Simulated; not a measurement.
**V_F-H (0) in a 72-atom cell of MgF2 (P4_2/mnm)**

Wanted: the geometry of V_F-H at charge 0 in MgF2 (P4_2/mnm), and the states that it brings. We take a cell of 72 host atoms with 1 F taken out and 1 H put in.

Method: plane-wave PAW DFT, PBEsol; relaxation and single points of a defect supercell.

### 1. The structure

The cell holds 72 atoms: 24 Mg, 47 F and 1 H. Its edges and angles: a = 9.279 Å, b = 9.279 Å, c = 9.191 Å, α = 90.0°, β = 90.0°, γ = 90.0°. It derives from MgF2 (space group P4_2/mnm). Nearest the centre at fractional (0.402, 0.598, 0.500): H72 at 0.28 Å, Mg25 at 1.99 Å, Mg67 at 2.00 Å, Mg61 at 2.00 Å, F47 at 2.58 Å, F34 at 2.82 Å, F28 at 2.82 Å, F15 at 2.82 Å.

Known beforehand: the electronic dielectric constant, (2.03, 2.03, 2.06), and the static one, (5.73, 5.73, 4.84), from a response run on this crystal (DFPT, PBEsol) at that run's own cell.

The cell's shortest repeat is 9.2 Å.

### 2. Relaxing the atoms, PBEsol

Each atom starts 0.05 Å or so off its site in a random direction: a symmetric start keeps its symmetry, and would miss off-centre moves and Jahn–Teller distortions. Forces are taken at one point at (¼, ¼, ¼).

q0.relax/input.yaml

```yaml
crystal:
  lattice:
    - [9.27873723, 0.0, 0.0]
    - [0.0, 9.27873723, 0.0]
    - [0.0, 0.0, 9.19092355]
  atoms:
    - { symbol: Mg, position: [0.25, 0.25, 0.16666667] }
    - { symbol: Mg, position: [0.0, 0.0, 0.0] }
    - { symbol: F, position: [0.34826869, 0.34826869, 0.0] }
    - { symbol: F, position: [0.40173131, 0.09826869, 0.16666667] }
    - { symbol: F, position: [0.15173131, 0.15173131, 0.0] }
    - { symbol: F, position: [0.09826869, 0.40173131, 0.16666667] }
    - { symbol: Mg, position: [0.25, 0.25, 0.5] }
    - { symbol: Mg, position: [0.0, 0.0, 0.33333333] }
    - { symbol: F, position: [0.34826869, 0.34826869, 0.33333333] }
    - { symbol: F, position: [0.40173131, 0.09826869, 0.5] }
    - { symbol: F, position: [0.15173131, 0.15173131, 0.33333333] }
    - { symbol: F, position: [0.09826869, 0.40173131, 0.5] }
    - { symbol: Mg, position: [0.25, 0.25, 0.83333333] }
    - { symbol: Mg, position: [0.0, 0.0, 0.66666667] }
    - { symbol: F, position: [0.34826869, 0.34826869, 0.66666667] }
    - { symbol: F, position: [0.40173131, 0.09826869, 0.83333333] }
    - { symbol: F, position: [0.15173131, 0.15173131, 0.66666667] }
    - { symbol: F, position: [0.09826869, 0.40173131, 0.83333333] }
    - { symbol: Mg, position: [0.25, 0.75, 0.16666667] }
    - { symbol: Mg, position: [0.0, 0.5, 0.0] }
    - { symbol: F, position: [0.34826869, 0.84826869, 0.0] }
    - { symbol: F, position: [0.40173131, 0.59826869, 0.16666667] }
    - { symbol: F, position: [0.15173131, 0.65173131, 0.0] }
    - { symbol: F, position: [0.09826869, 0.90173131, 0.16666667] }
    - { symbol: Mg, position: [0.25, 0.75, 0.5] }
    - { symbol: Mg, position: [0.0, 0.5, 0.33333333] }
    - { symbol: F, position: [0.34826869, 0.84826869, 0.33333333] }
    - { symbol: F, position: [0.15173131, 0.65173131, 0.33333333] }
    - { symbol: F, position: [0.09826869, 0.90173131, 0.5] }
    - { symbol: Mg, position: [0.25, 0.75, 0.83333333] }
    - { symbol: Mg, position: [0.0, 0.5, 0.66666667] }
    - { symbol: F, position: [0.34826869, 0.84826869, 0.66666667] }
    - { symbol: F, position: [0.40173131, 0.59826869, 0.83333333] }
    - { symbol: F, position: [0.15173131, 0.65173131, 0.66666667] }
    - { symbol: F, position: [0.09826869, 0.90173131, 0.83333333] }
    - { symbol: Mg, position: [0.75, 0.25, 0.16666667] }
    - { symbol: Mg, position: [0.5, 0.0, 0.0] }
    - { symbol: F, position: [0.84826869, 0.34826869, 0.0] }
    - { symbol: F, position: [0.90173131, 0.09826869, 0.16666667] }
    - { symbol: F, position: [0.65173131, 0.15173131, 0.0] }
    - { symbol: F, position: [0.59826869, 0.40173131, 0.16666667] }
    - { symbol: Mg, position: [0.75, 0.25, 0.5] }
    - { symbol: Mg, position: [0.5, 0.0, 0.33333333] }
    - { symbol: F, position: [0.84826869, 0.34826869, 0.33333333] }
    - { symbol: F, position: [0.90173131, 0.09826869, 0.5] }
    - { symbol: F, position: [0.65173131, 0.15173131, 0.33333333] }
    - { symbol: F, position: [0.59826869, 0.40173131, 0.5] }
    - { symbol: Mg, position: [0.75, 0.25, 0.83333333] }
    - { symbol: Mg, position: [0.5, 0.0, 0.66666667] }
    - { symbol: F, position: [0.84826869, 0.34826869, 0.66666667] }
    - { symbol: F, position: [0.90173131, 0.09826869, 0.83333333] }
    - { symbol: F, position: [0.65173131, 0.15173131, 0.66666667] }
    - { symbol: F, position: [0.59826869, 0.40173131, 0.83333333] }
    - { symbol: Mg, position: [0.75, 0.75, 0.16666667] }
    - { symbol: Mg, position: [0.5, 0.5, 0.0] }
    - { symbol: F, position: [0.84826869, 0.84826869, 0.0] }
    - { symbol: F, position: [0.90173131, 0.59826869, 0.16666667] }
    - { symbol: F, position: [0.65173131, 0.65173131, 0.0] }
    - { symbol: F, position: [0.59826869, 0.90173131, 0.16666667] }
    - { symbol: Mg, position: [0.75, 0.75, 0.5] }
    - { symbol: Mg, position: [0.5, 0.5, 0.33333333] }
    - { symbol: F, position: [0.84826869, 0.84826869, 0.33333333] }
    - { symbol: F, position: [0.90173131, 0.59826869, 0.5] }
    - { symbol: F, position: [0.65173131, 0.65173131, 0.33333333] }
    - { symbol: F, position: [0.59826869, 0.90173131, 0.5] }
    - { symbol: Mg, position: [0.75, 0.75, 0.83333333] }
    - { symbol: Mg, position: [0.5, 0.5, 0.66666667] }
    - { symbol: F, position: [0.84826869, 0.84826869, 0.66666667] }
    - { symbol: F, position: [0.90173131, 0.59826869, 0.83333333] }
    - { symbol: F, position: [0.65173131, 0.65173131, 0.66666667] }
    - { symbol: F, position: [0.59826869, 0.90173131, 0.83333333] }
    - { symbol: H, position: [0.380231, 0.619769, 0.5] }
  host:
    repeats: [2, 2, 3]
    atoms:
      - { symbol: Mg, position: [0.5, 0.5, 0.5] }
      - { symbol: Mg, position: [0.0, 0.0, 0.0] }
      - { symbol: F, position: [0.69653738, 0.69653738, 0.0] }
      - { symbol: F, position: [0.80346262, 0.19653738, 0.5] }
      - { symbol: F, position: [0.30346262, 0.30346262, 0.0] }
      - { symbol: F, position: [0.19653738, 0.80346262, 0.5] }
basis:
  ecutwfc: 420
  xc_grid: 2
hamiltonian:
  xc: pbesol
  pseudopotentials: { kind: paw, paw: { folder: soft_1 }, xc_functional: pbe }
kpoints:
  mp_grid: { grid: [1, 1, 1], shift: [0.25, 0.25, 0.25] }
scf:
  occupations: { method: fixed }
  max_iter: 60
output:
  forces: true
  charged_corrections:
    epsilon: [2.03, 2.03, 2.06]
    static_epsilon: [5.73, 5.73, 4.84]
    defect_position: [0.401731, 0.598269, 0.5]
relax:
  f_tol: 0.02
  max_steps: 80
  random_displacement: { amplitude: 0.05, seed: 4982 }
checkpoint:
  write: "../q0.relax.run"
  compress: false
  write_wavefunctions: true
  write_every: 100000
```

On the command line:

```bash
dft run input.yaml --threads 4 --pin off --max-ram 7536MiB --backend cpu --events-out ev --progress --plain --runs-dir out
```

Numbers of over 12 decimals in the logs are rounded to 6 here.

The program printed:

```text
[... repeated set-up lines and file paths are left out, and long positions are rounded to six places ...]
Engine: dft, aarch64-unknown-linux-gnu
Pseudopotentials: kind: paw
Pseudopotential: Mg, paw, valence charge 10, recommended cutoff 420 eV (normal), soft_1/Mg.paw
Pseudopotential: F, paw, valence charge 7, recommended cutoff 420 eV (normal), soft_1/F.paw
Pseudopotential: H, paw, valence charge 1, recommended cutoff 420 eV (normal), soft_1/H.paw
Functional definition: PBEsol
  exchange = pbesol_x
  correlation = pbesol_c
Crystal: 72 atoms, lattice volume = 791.292 Å³
Basis set: ecut = 420 eV, 15483 PW (Γ), exchange–correlation on 128×128×128 points (8 copies of the dense FFT grid, shifted against one another)
Bands: 357, of which v1, the nominal top of the filled ones, is band 285 counted from 1 (284 counted from 0)
Symmetry: 1 space group operations
k-points: 1
Non-local potential: Mg, projectors of the file, l = 0: 3, l = 1: 2, l = 2: 1
Non-local potential: F, projectors of the file, l = 0: 2, l = 1: 2, l = 2: 1
Non-local potential: H, projectors of the file, l = 0: 2, l = 1: 1
PAW form: soft (Blöchl's): semilocal exchange-correlation on the pseudo side does not see the compensation charge
PAW frozen core: Mg, regenerated for the run's functional, and the local potential with it (the file was generated under x = pbe(κ = 0.804, μ = 0.219515), c = pbe(β = 0.066725))
PAW frozen core: F, regenerated for the run's functional, and the local potential with it (the file was generated under x = pbe(κ = 0.804, μ = 0.219515), c = pbe(β = 0.066725))
PAW one-centre angular grid: Mg, 110 points (default); XC on 64 Gauss nodes
PAW one-centre angular grid: F, 110 points (default); XC on 64 Gauss nodes
PAW one-centre angular grid: H, 110 points (default); XC on 64 Gauss nodes
Initial density: superposition of atomic densities (chi_scale 0.1, normalization cell, long waves kept (reshape's long-wave potential 0.45 eV rms))
Initial wavefunctions: pseudopotential atomic-orbital guess
Functional: x = pbesol(κ = 0.804, μ = 0.123457), c = pbesol(β = 0.046)
SCF iter   1: F=—  HF=-83670.710396 eV  |F-HF|=—  |Δ(HF+E_count)|=         —  Δρ=1.19e-1  dr2=7.92e1  ethr=3.10e-3  ⟨swp⟩=5.0  Hψ=1058  notcnv=0  defer=69
preconditioner: auto → Resta (q_TF=auto, 2.583 Å⁻¹)  ε∞=3.0  [insulator: Δε(μ)=5.330 eV  Ē_g=18.114 eV  n_scr=250 (ndim 8)  ℏωp=25.7 eV  f_vac=0.002  ε∞_Penn≈3.0]
SCF iter   2: F=—  HF=-83646.932397 eV  |F-HF|=—  |Δ(HF+E_count)|=    2.38e1  Δρ=4.89e-2  dr2=1.70e1  ethr=3.10e-3  ⟨swp⟩=3.0  Hψ=651  notcnv=0  defer=69
SCF iter   3: F=—  HF=-83643.471898 eV  |F-HF|=—  |Δ(HF+E_count)|=    3.46e0  Δρ=1.91e-2  dr2=3.27e0  ethr=2.98e-3  ⟨swp⟩=3.0  Hψ=648  notcnv=0  defer=65
SCF iter   4: F=—  HF=-83642.659102 eV  |F-HF|=—  |Δ(HF+E_count)|=   8.13e-1  Δρ=4.30e-3  dr2=1.80e-1  ethr=5.73e-4  ⟨swp⟩=2.0  Hψ=516  notcnv=0  defer=68
SCF iter   5: F=—  HF=-83642.665228 eV  |F-HF|=—  |Δ(HF+E_count)|=   6.13e-3  Δρ=1.63e-3  dr2=1.44e-2  ethr=3.16e-5  ⟨swp⟩=2.0  Hψ=555  notcnv=0  defer=70
SCF iter   6: F=—  HF=-83642.676149 eV  |F-HF|=—  |Δ(HF+E_count)|=   1.09e-2  Δρ=1.18e-3  dr2=5.96e-3  ethr=2.52e-6  ⟨swp⟩=2.0  Hψ=483  notcnv=0  defer=70
SCF iter   7: F=—  HF=-83642.676852 eV  |F-HF|=—  |Δ(HF+E_count)|=   7.03e-4  Δρ=1.60e-4  dr2=1.32e-4  ethr=1.05e-6  ⟨swp⟩=2.0  Hψ=483  notcnv=0  defer=70
SCF iter   8: F=—  HF=-83642.677093 eV  |F-HF|=—  |Δ(HF+E_count)|=   2.41e-4  Δρ=3.16e-5  dr2=5.86e-6  ethr=2.32e-8  ⟨swp⟩=2.0  Hψ=481  notcnv=0  defer=70
SCF iter   9: F=-83642.677098 eV  HF=-83642.677099 eV  |F-HF|=1.89e-6  |Δ(HF+E_count)|=   6.56e-6  Δρ=2.56e-5  dr2=2.82e-6  ethr=1.03e-9  ⟨swp⟩=3.0  Hψ=931  notcnv=0
SCF 1 converged in 9 iterations: F = -83642.677098 eV  dr2 = 2.82e-6
  greatest PAW one-centre occupation: 1.000 electrons in one spin orbital (limit 2), on the Mg atom at site 12 (counted from 0), in its partial waves of l = 0
relax step   1: F+E_penalty+E_count = -83642.67709757 eV  Δ(F+E_penalty+E_count) = +0.000e0 eV  max|allowed force component| = 1.224e0 eV/Å  Δτ_max = 0.0000 Å  (9 SCF iters, dr2 threshold 1.00e-5 eV, accepted)
[... the SCF cycles and remarks between the steps are left out from here to the last step ...]
relax step   2: F+E_penalty+E_count = -83643.25344508 eV  Δ(F+E_penalty+E_count) = -5.763e-1 eV  max|allowed force component| = 5.962e-1 eV/Å  Δτ_max = 0.1949 Å  (5 SCF iters, dr2 threshold 9.36e-5 eV, accepted)
relax step   3: F+E_penalty+E_count = -83643.65441655 eV  Δ(F+E_penalty+E_count) = -4.010e-1 eV  max|allowed force component| = 3.496e-2 eV/Å  Δτ_max = 0.0782 Å  (6 SCF iters, dr2 threshold 2.22e-5 eV, accepted)
SCF iter   1: F=—  HF=-83643.654124 eV  |F-HF|=—  |Δ(HF+E_count)|=         —  Δρ=7.29e-4  dr2=1.93e-3  ethr=4.78e-6  ⟨swp⟩=5.0  Hψ=628  notcnv=0  defer=70
SCF iter   2: F=—  HF=-83643.653849 eV  |F-HF|=—  |Δ(HF+E_count)|=   2.75e-4  Δρ=3.80e-4  dr2=5.51e-4  ethr=3.39e-7  ⟨swp⟩=2.0  Hψ=630  notcnv=0  defer=70
SCF iter   3: F=—  HF=-83643.653745 eV  |F-HF|=—  |Δ(HF+E_count)|=   1.04e-4  Δρ=4.42e-5  dr2=8.08e-6  ethr=9.66e-8  ⟨swp⟩=2.0  Hψ=553  notcnv=0  defer=66
SCF iter   4: F=—  HF=-83643.655520 eV  |F-HF|=—  |Δ(HF+E_count)|=   1.77e-3  Δρ=2.31e-5  dr2=2.09e-6  ethr=1.42e-9  ⟨swp⟩=2.0  Hψ=575  notcnv=0  defer=65
SCF iter   5: F=—  HF=-83643.655520 eV  |F-HF|=—  |Δ(HF+E_count)|=   9.95e-8  Δρ=5.42e-6  dr2=1.47e-7  ethr=3.66e-10  ⟨swp⟩=2.0  Hψ=464  notcnv=0  defer=65
SCF iter   6: F=-83643.655520 eV  HF=-83643.655520 eV  |F-HF|=1.76e-9  |Δ(HF+E_count)|=   4.20e-8  Δρ=1.55e-6  dr2=1.41e-8  ethr=1.75e-11  ⟨swp⟩=3.0  Hψ=931  notcnv=0
SCF 4 converged in 6 iterations: F = -83643.655520 eV  dr2 = 1.41e-8
relax step   4: F+E_penalty+E_count = -83643.65551999 eV  Δ(F+E_penalty+E_count) = -1.103e-3 eV  max|allowed force component| = 3.950e-3 eV/Å  Δτ_max = 0.0068 Å  (6 SCF iters, accepted)
NSCF: frozen V_eff on 1 k-points
the band table was solved once a step of the walk had ended and its energy, with any forces and stress, was formed, with the checks that follow a solve (1494 applications of the Hamiltonian). They found nothing against the state; [...]
SCF converged after 6 iterations
Free energy (F): -83643.655520 eV
Harris-Foulkes:  -83643.655520 eV  (|F-HF|=1.76e-9)
Internal energy: -83643.655520 eV  (E = F + TS)
E sigma→0 (E₀):  -83643.655520 eV
Fermi energy:    3.662739 eV
--- Per-component energies (eV) ---
  E_band       = -9901.825190
  E_kinetic    = 11061.799893
  E_local      = -66224.455098  (includes V_loc(G=0)·N_el)
  E_nonlocal   = 8800.798606
  E_hartree    = 23188.073750
  E_xc         = -4239.903637
  E_vxc        = -5476.622399  (∫ρ·V_xc dr)
  E_paw        = -16276.767352  (= ΣΔE_a)
  E_vpaw       = -4439.526270  (= ΣTr[D̂ρ^β])
  E_aug_tail   = 0.029162  (compensation charges beyond the density's cutoff)
  E_ewald      = -39956.638344
  E_core_change = 3.407501  (= ΣΔE_core)
  E_smearing   = -0.000000  (= −TS)
  E_closure    = 0.000000  (closes the sum)
  Σ components = -83643.655520   (vs F -83643.655520, Δ=0.00e0)
--- Forces (eV/Å), atoms counted from 1 ---
  atom   1  Mg     0.00066925    -0.00182866    -0.00228698
  atom   2  Mg     0.00328436    -0.00318890    -0.00018494
  [... 12 atoms left out ...]
  atom  15  F      0.00114648     0.00189040    -0.00196249
  [... 9 atoms left out ...]
  atom  25  Mg     0.00031534     0.00201364    -0.00054284
  [... 2 atoms left out ...]
  atom  28  F     -0.00022416    -0.00083474     0.00213070
  [... 3 atoms left out ...]
  atom  32  F     -0.00054139    -0.00015216    -0.00180677
  [... 1 atom left out ...]
  atom  34  F     -0.00074826    -0.00163334    -0.00179636
  [... 12 atoms left out ...]
  atom  47  F      0.00125695    -0.00056066     0.00013395
  [... 13 atoms left out ...]
  atom  61  Mg    -0.00057641     0.00120013    -0.00143094
  [... 5 atoms left out ...]
  atom  67  Mg    -0.00065829     0.00193397     0.00133539
  [... 2 atoms left out ...]
  atom  70  F      0.00034520    -0.00116130    -0.00073339
  [... 1 atom left out ...]
  atom  72  H     -0.00015975    -0.00081748    -0.00011111
  max |Σ_I F_I| component: 3.34e-5 eV/Å
--- Band table (eV) ---
  k-point 0: bands = ["-68.3717", "-68.3282", "-68.3273", "-68.3262", [... 349 left out ...] "17.6803", "17.7200", "17.7645", "17.7699"]
--- Relaxed structure (4 steps of the walk, 4 accepted, 0 SCFs on fresh bases) ---
  F+E_penalty+E_count = -83643.65551999 eV   max|allowed force component| = 3.950e-3 eV/Å
  atoms:
    - { symbol: Mg, position: [0.249430, 0.249959, 0.166535] }
    - { symbol: Mg, position: [-0.000470, -7.544452913878978e-5, -0.000138] }
    [... 12 atoms left out ...]
    - { symbol: F, position: [0.347216, 0.348806, 0.666328] }
    [... 9 atoms left out ...]
    - { symbol: Mg, position: [0.251414, 0.747983, 0.499866] }
    [... 2 atoms left out ...]
    - { symbol: F, position: [0.152210, 0.650633, 0.333337] }
    [... 3 atoms left out ...]
    - { symbol: F, position: [0.348898, 0.847143, 0.666355] }
    [... 1 atom left out ...]
    - { symbol: F, position: [0.152217, 0.650627, 0.666352] }
    [... 12 atoms left out ...]
    - { symbol: F, position: [0.597257, 0.402202, 0.499850] }
    [... 13 atoms left out ...]
    - { symbol: Mg, position: [0.498279, 0.501166, 0.334159] }
    [... 5 atoms left out ...]
    - { symbol: Mg, position: [0.498294, 0.501154, 0.665559] }
    [... 2 atoms left out ...]
    - { symbol: F, position: [0.650521, 0.652360, 0.666292] }
    [... 1 atom left out ...]
    - { symbol: H, position: [0.401925, 0.597449, 0.499869] }
```

The job ended after 57 s (4 threads of Arm Neoverse V1, shared host; peak memory 1.8 GiB; 3.5 min of CPU time).

Step by step:

| step | energy less that of the first step (eV) | largest force component (eV/Å) |
| --- | --- | --- |
| 1 | 0.0000 | 1.2237 |
| 2 | -0.5763 | 0.5962 |
| 3 | -0.9773 | 0.0350 |
| 4 | -0.9784 | 0.0040 |

The atoms that moved most (Å, from the sites as typed, ahead of the random displacement, the mean shift of all atoms taken out):

| atom | dx | dy | dz | length |
| --- | --- | --- | --- | --- |
| H72 | 0.202 | -0.203 | 0.000 | 0.287 |
| Mg61 | -0.015 | 0.015 | 0.009 | 0.023 |
| Mg67 | -0.015 | 0.015 | -0.009 | 0.023 |
| Mg25 | 0.014 | -0.015 | 0.000 | 0.021 |
| F70 | -0.010 | 0.010 | -0.002 | 0.014 |
| F64 | -0.010 | 0.010 | 0.002 | 0.014 |
| F9 | -0.009 | 0.009 | 0.002 | 0.013 |
| F15 | -0.009 | 0.009 | -0.002 | 0.013 |

The largest force component ends at 0.0040 eV/Å, within the tolerance of 0.02 eV/Å. The energy fell by 0.98 eV, counted from the randomly displaced start.

The atoms nearest to the centre after the run:

| atom | distance (Å) |
| --- | --- |
| H72 | 0.008 |
| Mg25 | 1.969 |
| Mg67 | 1.982 |
| Mg61 | 1.984 |
| F47 | 2.569 |
| F32 | 2.813 |
| F27 | 2.814 |
| F70 | 2.814 |
| F64 | 2.815 |
| F34 | 2.817 |
| F28 | 2.818 |
| F15 | 2.820 |
| F9 | 2.821 |

Neighbours of the added atoms: H72: Mg25 1.98, Mg67 1.98, Mg61 1.98 Å.

(Part 1 of 2 ends here.)

[Logs are printed without paths, hosts, clocks, repeated set-up lines and the standing remarks that a program may print on its own settings, such as how far it seeks lower states.]

[Hosts, paths, dates, database ids (printed as entryN), source tags and the programs' standing remarks are cut or masked in the printed files.]

[A defect's name tells the site on which it was built; relaxed atoms can leave that site.]

[For some hosts the program warned that the k-mesh of the response run may be too coarse for force constants and the static dielectric constant; such warnings are not shown here.]
